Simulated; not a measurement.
# Band gap of P (layers cut from the bulk crystal) from density functionals to GW

What gap does each level of theory give for P (layers cut from the bulk crystal), and in what time?

Method: density functionals, hybrids and G0W0, plane waves, PAW.

This is a report of a sequence of runs, with most program output left out.

In doubt: masses and optical values from hybrid runs of this build are listed as unsure (step 7), which bears on the screening that GW takes from such a start.

### 1. Starting point

The cell holds 4 atoms: 4 P. Cell: a = 4.439 Å, b = 3.297 Å, c = 27.400 Å, α = 90.0°, β = 90.0°, γ = 90.0°. It derives from P. Vacuum lies along c.

The structure was relaxed with PBE-D3(BJ). The runs that relaxed it are not among those shown. The default PAW set here is soft_2. Its files were made with PBE. The Coulomb interaction is cut off across the vacuum.

### 2. PBE on the 4×6×1 mesh

Levels along a band path and on the mesh show where this functional puts the band edges.

This step: DFT, PBE, plane waves, PAW.

The input, input.yaml:

```yaml
crystal:
  lattice:
    - [4.4390622987, 0.0, 0.0]
    - [0.0, 3.2970572555, 0.0]
    - [0.0, 0.0, 27.4]
  atoms:
    - { symbol: P, position: [0.4175124655, 0.3983795, 0.4612794121] }
    - { symbol: P, position: [0.0824875345, 0.8983795, 0.4612794121] }
    - { symbol: P, position: [0.9175124655, 0.8983795, 0.5387205879] }
    - { symbol: P, position: [0.5824875345, 0.3983795, 0.5387205879] }
  periodic: [true, true, false]
kpoints:
  mp_grid: { grid: [4, 6, 1] }
  band_path:
    path: [[0, 0, 0], [0.5, 0, 0], [0.5, 0.5, 0], [0, 0.5, 0], [0, 0, 0]]
    npoints: 10
hamiltonian:
  xc: pbe
scf:
  occupations: { method: fermi_dirac, width: 0.02 }
  n_extra_bands: 5
output:
  eigenvalues: true
  write_density: true
  write_potential: true
  elf: true
  volumetric_format: npy
```

Command:

```
> dft run input.yaml --threads 2 --pin off --max-ram 92160MiB --backend cuda --events-out ev --progress --plain --runs-dir out --devices 1 --max-vram 13GiB  # rebuilt from the run's record
```

Elapsed: 3.4 s, on 1 × NVIDIA H100 80GB HBM3 (shared by 6 runs) with 2 threads of AMD EPYC 7R13 (Zen 3), shared host; peak memory 1 GiB.

This step gave:

* filled bands: 10
* gap: 0.7338 eV
* valence top at: k = (0.000, 0.050, 0.000)
* conduction bottom at: Γ
* least direct gap: 0.7351 eV
* cell height: 27.4 Å
* thickness between outer atoms: 2.122 Å
* ionisation potential (top face): 4.909 eV
* electron affinity (top face): 4.175 eV

Over mesh and path the gap is 0.734 eV, from k = (0.000, 0.050, 0.000) to k = Γ. The least direct gap found is 0.735 eV, at k = Γ. The program's warnings for this run: xc potential rough in thin density.

### 3. r2SCAN on the 6×8×1 mesh

r2SCAN is a meta-GGA: it depends on the kinetic-energy density as well as on the density and its gradient.

This step: DFT, r2SCAN, plane waves, PAW.

input.yaml, the sections that differ from step 2:

```yaml
kpoints:
  mp_grid: { grid: [6, 8, 1] }
  band_path:
    path:
      - [0.0, 0.0, 0.0]
      - [0.5, 0.0, 0.0]
      - [0.5, 0.5, 0.0]
      - [0.0, 0.5, 0.0]
      - [0.0, 0.05, 0.0]
    npoints: 1
hamiltonian:
  xc: r2scan
scf:
  occupations: { method: fixed }
  n_extra_bands: 5
# crystal, output: as in step 2
```

The job ended after 6.3 s (1 × NVIDIA H100 80GB HBM3 (shared by 6 runs) with 2 threads; peak memory 1.5 GiB; 7.2 s of CPU time).

This step gave:

```yaml
gap: 0.9024 eV
valence_top_at: k = (0.000, 0.050, 0.000)
conduction_bottom_at: Γ
least_direct_gap: 0.9026 eV
cell_height: 27.40 Å
thickness_between_outer_atoms: 2.122 Å
ionisation_potential_top_face: 5.088 eV
electron_affinity_top_face: 4.185 eV
```

Over mesh and listed points the gap is 0.902 eV, from k = (0.000, 0.050, 0.000) to k = Γ, and equal within 1 meV to the least direct gap at k = Γ. r2SCAN against PBE: 0.902 − 0.734 = +0.168 eV. The runs also differ in mesh (4×6×1 and 6×8×1) and plane-wave cutoff (420 eV and 500 eV), so how much of this comes from the functional alone is not known. The program's warnings for this run: xc potential rough in thin density.

### 4. HSE06 on the 4×6×1 mesh

HSE06 mixes in a quarter of exact exchange at short range.

This step: DFT, HSE06, plane waves, PAW.

Changes to input.yaml since step 3:

```diff
@@ -12,3 +12,3 @@
 kpoints:
-  mp_grid: { grid: [6, 8, 1] }
+  mp_grid: { grid: [4, 6, 1] }
   band_path:
@@ -22,3 +22,3 @@
 hamiltonian:
-  xc: r2scan
+  xc: hse06
 scf:
@@ -26,7 +26,4 @@
   n_extra_bands: 5
+  convergence: { dr2_threshold: 1.0e-10 }
 output:
   eigenvalues: true
-  write_density: true
-  write_potential: true
-  elf: true
-  volumetric_format: npy
```

It took 17 s on 1 × NVIDIA H100 80GB HBM3 (shared by 6 runs) with 2 threads; peak memory 1.8 GiB.

Numbers from this step:

```yaml
gap: 1.410 eV
valence_top_at: Γ
conduction_bottom_at: Γ
least_direct_gap: 1.410 eV
ionisation_potential_top_face: 5.350 eV
electron_affinity_top_face: 3.941 eV
exact_exchange_fraction: 0.25
```

Over mesh and listed points the gap is 1.410 eV, direct, at k = Γ. HSE06 against PBE: 1.410 − 0.734 = +0.676 eV. Mesh, set of files and cutoff are the same, but the valence top lies at another k point, so this need not be the shift of one pair of states.

### 5. PBE0 on the 4×6×1 mesh

PBE0 mixes in a quarter of exact exchange at all distances.

This step: DFT, PBE0, plane waves, PAW.

Changes to input.yaml since step 4:

```diff
@@ -22,3 +22,3 @@
 hamiltonian:
-  xc: hse06
+  xc: pbe0
 scf:
@@ -26,3 +26,2 @@
   n_extra_bands: 5
-  convergence: { dr2_threshold: 1.0e-10 }
 output:
```

Run time: 32 s. Hardware: 1 × NVIDIA H100 80GB HBM3 (shared by 6 runs) with 2 threads; peak memory 1.8 GiB; 15 s of CPU time.

This step gave:

- gap: 2.096 eV
- valence top at: Γ
- conduction bottom at: Γ
- least direct gap: 2.096 eV
- ionisation potential (top face): 5.698 eV
- electron affinity (top face): 3.602 eV
- exact-exchange fraction: 0.25

Over mesh and listed points the gap is 2.096 eV, direct, at k = Γ. PBE0 against HSE06: 2.096 − 1.410 = +0.686 eV, with the same mesh, files and cutoff, and both edges at the same k points.

### 6. G0W0@PBE, 6×8×1 mesh, 651 empty bands, screening to 80 eV

G0W0 replaces the xc potential by a self-energy built once from the orbitals of the start. Levels are corrected in the window of bands that the input names, at points of the mesh.

This step: G0W0 on PBE, plane waves, PAW.

The input, input.yaml:

```yaml
crystal:
  lattice:
    - [4.4390622987, 0.0, 0.0]
    - [0.0, 3.2970572555, 0.0]
    - [0.0, 0.0, 27.4]
  atoms:
    - { symbol: P, position: [0.4175124655, 0.3983795, 0.4612794121] }
    - { symbol: P, position: [0.0824875345, 0.8983795, 0.4612794121] }
    - { symbol: P, position: [0.9175124655, 0.8983795, 0.5387205879] }
    - { symbol: P, position: [0.5824875345, 0.3983795, 0.5387205879] }
  periodic: [true, true, false]
kpoints:
  mp_grid: { grid: [6, 8, 1] }
hamiltonian:
  xc: pbe
scf:
  occupations: { method: fixed }
  convergence: { dr2_threshold: 1.0e-10 }
gw:
  n_empty_bands: 651
  ecut_chi: 80.0
  qp_bands: [v2, c2]
  qp_kpoints: band_edges
  screening: { model: contour_deformation }
```

The job ended after 47 s (1 × NVIDIA H100 80GB HBM3 (shared by 6 runs) with 2 threads; peak memory 4.1 GiB; 79 s of CPU time).

This step gave:

```yaml
bands_summed: 661
plane_waves_in_the_screening_matrix: 653
g0w0_gap_over_the_corrected_points: 1.511 eV
k_of_the_valence_top: 0, 0, 0
k_of_the_conduction_bottom: 0, 0, 0
starting_gap_on_the_mesh: 0.7369 eV
z_at_the_valence_top: 0.6872
z_at_the_conduction_bottom: 0.7017
least_direct_g0w0_gap_over_the_corrected_points: 1.511 eV
```

Over 10 of 20 irreducible mesh points the G0W0 gap is 1.511 eV, direct, at k = Γ. The PBE gap of this run on the mesh is 0.737 eV. The two states that bound the G0W0 gap lie that far apart at the start, so the correction of the gap is 1.511 − 0.737 = +0.774 eV.

### 7. G0W0@HSE06, 6×8×1 mesh, 302 empty bands, screening to 48 eV

This step: G0W0 on HSE06, plane waves, PAW.

Changes to input.yaml since step 6:

```diff
@@ -14,9 +14,8 @@
 hamiltonian:
-  xc: pbe
+  xc: hse06
 scf:
   occupations: { method: fixed }
-  convergence: { dr2_threshold: 1.0e-10 }
 gw:
-  n_empty_bands: 651
-  ecut_chi: 80.0
+  n_empty_bands: 302
+  ecut_chi: 48.0
   qp_bands: [v2, c2]
```

Run time: 3.2 min. Hardware: 1 × NVIDIA H100 80GB HBM3 (shared by 6 runs) with 2 threads; peak memory 2.8 GiB.

This step gave:

```yaml
bands_summed: 312
plane_waves_in_the_screening_matrix: 309
g0w0_gap_over_the_corrected_points: 1.960 eV
k_of_the_valence_top: 0, 0, 0
k_of_the_conduction_bottom: 0, 0, 0
starting_gap_on_the_mesh: 1.395 eV
z_at_the_valence_top: 0.7611
z_at_the_conduction_bottom: 0.7744
least_direct_g0w0_gap_over_the_corrected_points: 1.960 eV
```

Over 10 of 20 irreducible mesh points the G0W0 gap is 1.960 eV, direct, at k = Γ. The HSE06 gap of this run on the mesh is 1.395 eV. The two states that bound the G0W0 gap lie that far apart at the start, so the correction of the gap is 1.960 − 1.395 = +0.565 eV. G0W0@HSE06 against G0W0@PBE with 312 bands (a further run, in the table below): 1.960 − 1.397 = +0.563 eV, with the same mesh, files and cutoffs, and both edges at the same k points.

### 8. Gap and time by level

Each gap is the least one over the points named; times are wall times on shared hosts, not benchmarks. A G0W0 time includes the run's own self-consistent start. Runs with listed points see these and the mesh alone, so an edge that moves elsewhere is missed. Rows marked * are further runs, not shown as steps, whose inputs differ from the G0W0 step on the same start in the columns given; solver thresholds can differ too. Rows marked ? have an edge level that the program doubts.

| level | mesh | files, cutoff | bands summed, screening | points | gap (eV) | valence top | conduction bottom | least direct gap (eV) | time |
| --- | --- | --- | --- | --- | --- | --- | --- | --- | --- |
| PBE | 4×6×1 | soft_2 PAW, 420 eV | - | mesh and path | 0.734 | (0.000, 0.050, 0.000) | Γ | 0.735 | 3.4 s |
| r2SCAN | 6×8×1 | soft_2 PAW, 500 eV | - | mesh and listed points | 0.902 | (0.000, 0.050, 0.000) | Γ | 0.903 | 6.3 s |
| HSE06 | 4×6×1 | soft_2 PAW, 420 eV | - | mesh and listed points | 1.410 | Γ | Γ | 1.410 | 17 s |
| PBE0 | 4×6×1 | soft_2 PAW, 420 eV | - | mesh and listed points | 2.096 | Γ | Γ | 2.096 | 32 s |
| G0W0@PBE*? | 6×8×1 | soft_2 PAW, 420 eV | 117, 24 eV | 13 of 20 irreducible mesh points | 1.430 | Γ | (0.000, 0.125, 0.000) | 1.439 | 23 s |
| G0W0@PBE* | 6×8×1 | soft_2 PAW, 420 eV | 312, 48 eV | 10 of 20 irreducible mesh points | 1.397 | Γ | Γ | 1.397 | 53 s |
| G0W0@PBE | 6×8×1 | soft_2 PAW, 420 eV | 661, 80 eV | 10 of 20 irreducible mesh points | 1.511 | Γ | Γ | 1.511 | 47 s |
| G0W0@PBE*? | 6×8×1 | soft_2 PAW, 420 eV | 1207, 120 eV | 10 of 20 irreducible mesh points | 1.553 | Γ | Γ | 1.553 | 1.8 min |
| G0W0@PBE* | 8×10×1 | soft_2 PAW, 420 eV | 312, 48 eV | 14 of 30 irreducible mesh points | 1.431 | Γ | Γ | 1.431 | 53 s |
| G0W0@PBE* | 2×2×1 | soft_2 PAW, 420 eV | 312, 48 eV | all 4 irreducible mesh points | 0.585 | Γ | Γ | 0.585 | 10 s |
| G0W0@HSE06 | 6×8×1 | soft_2 PAW, 420 eV | 312, 48 eV | 10 of 20 irreducible mesh points | 1.960 | Γ | Γ | 1.960 | 3.2 min |

### 9. Summary of results

```json
{
 "PBE, over mesh and path": "0.734 eV",
 "r2SCAN, over mesh and listed points": "0.902 eV",
 "HSE06, over mesh and listed points": "1.410 eV",
 "PBE0, over mesh and listed points": "2.096 eV",
 "G0W0@PBE (661 bands, 6×8×1), over 10 of 20 irreducible mesh points": "1.511 eV",
 "G0W0@HSE06, over 10 of 20 irreducible mesh points": "1.960 eV",
 "known limits": "finite bands, screening cutoff and k mesh; no spin-orbit coupling in G0W0; screening cutoff under 40 eV in some runs; crude mesh"
}
```

The rows run from 0.585 eV (G0W0@PBE (312 bands, 2×2×1)) to 2.096 eV (PBE0). They differ in mesh, plane-wave cutoff, bands and screening cutoff of G0W0 and the points over which the gap was sought as well as in level, so only pairs that share these are like for like. PBE0 against HSE06: 2.096 − 1.410 = +0.686 eV, with the same mesh, files and cutoff, and both edges at the same k points. G0W0@HSE06 against G0W0@PBE with 312 bands: 1.960 − 1.397 = +0.563 eV, with the same mesh, files and cutoffs, and both edges at the same k points. G0W0@PBE (661 bands, 6×8×1) moves the gap of its own start on the mesh by 1.511 − 0.737 = +0.774 eV, between the same two levels. Over mesh and path, PBE puts the valence top at k = (0.000, 0.050, 0.000), where no G0W0 correction was computed. The G0W0 gap over the whole zone is therefore not known from this run; at its settings it can only be equal to or under the 1.511 eV found, and no correction is carried over from another point. For the start itself the gap is 0.734 eV over mesh and path and 0.737 eV on the mesh of the G0W0 run, in runs that differ in mesh (4×6×1 and 6×8×1). G0W0@HSE06 moves the gap of its own start on the mesh by 1.960 − 1.395 = +0.565 eV, between the same two levels. Both edges that HSE06 shows over mesh and listed points lie at k points where levels were corrected. Levels at other points were not corrected, so a lower G0W0 gap elsewhere in the zone is not ruled out. For G0W0@PBE: from 117 bands and 24 eV to 1207 bands and 120 eV the gap moves by 1.553 − 1.430 = +0.123 eV (rung by rung 1.430, 1.397, 1.511, 1.553 eV); bands and screening cutoff rise together, so their parts are not told apart. The states that bound the gap change along the series, so no limit is drawn and it is not known. The other G0W0 rows are shown at one basis each (312 bands), so their distance from the limit is not known here. With the 8×10×1 mesh in place of the 6×8×1 mesh and all else as in the G0W0@PBE row with 312 bands, the gap differs by 1.431 − 1.397 = +0.034 eV, and that of the start by 0.737 − 0.737 = +0.000 eV. With the 2×2×1 mesh in place of the 6×8×1 mesh and all else as in the G0W0@PBE row with 312 bands, the gap differs by 0.585 − 1.397 = −0.812 eV, and that of the start by 0.700 − 0.737 = −0.037 eV. The G0W0 runs are scalar-relativistic. G0W0 is shown with one set of atomic data (soft_2 PAW), so the error from the files is not known here. A screening cutoff under 40 eV is crude: G0W0@PBE with 117 bands at 24 eV. The 2×2×1 mesh is crude for this cell: the images of its supercell lie only 7 Å apart.

[Paths, hosts, dates, memory and timing lines, banners, echoed tables and standing remarks are left out of the program output.]

[Logs are printed without paths, hosts, clocks, repeated set-up lines and the standing remarks that a program may print on its own settings, such as how far it seeks lower states.]

[Runs of the session that timed out or met a known fault of the program may be left out.]

[Cells called generated may have been cut or substituted from an entry of the Crystallography Open Database or the Materials Project.]

[Hosts, paths, dates, database ids (printed as entryN), source tags and the programs' standing remarks are cut or masked in the printed files.]
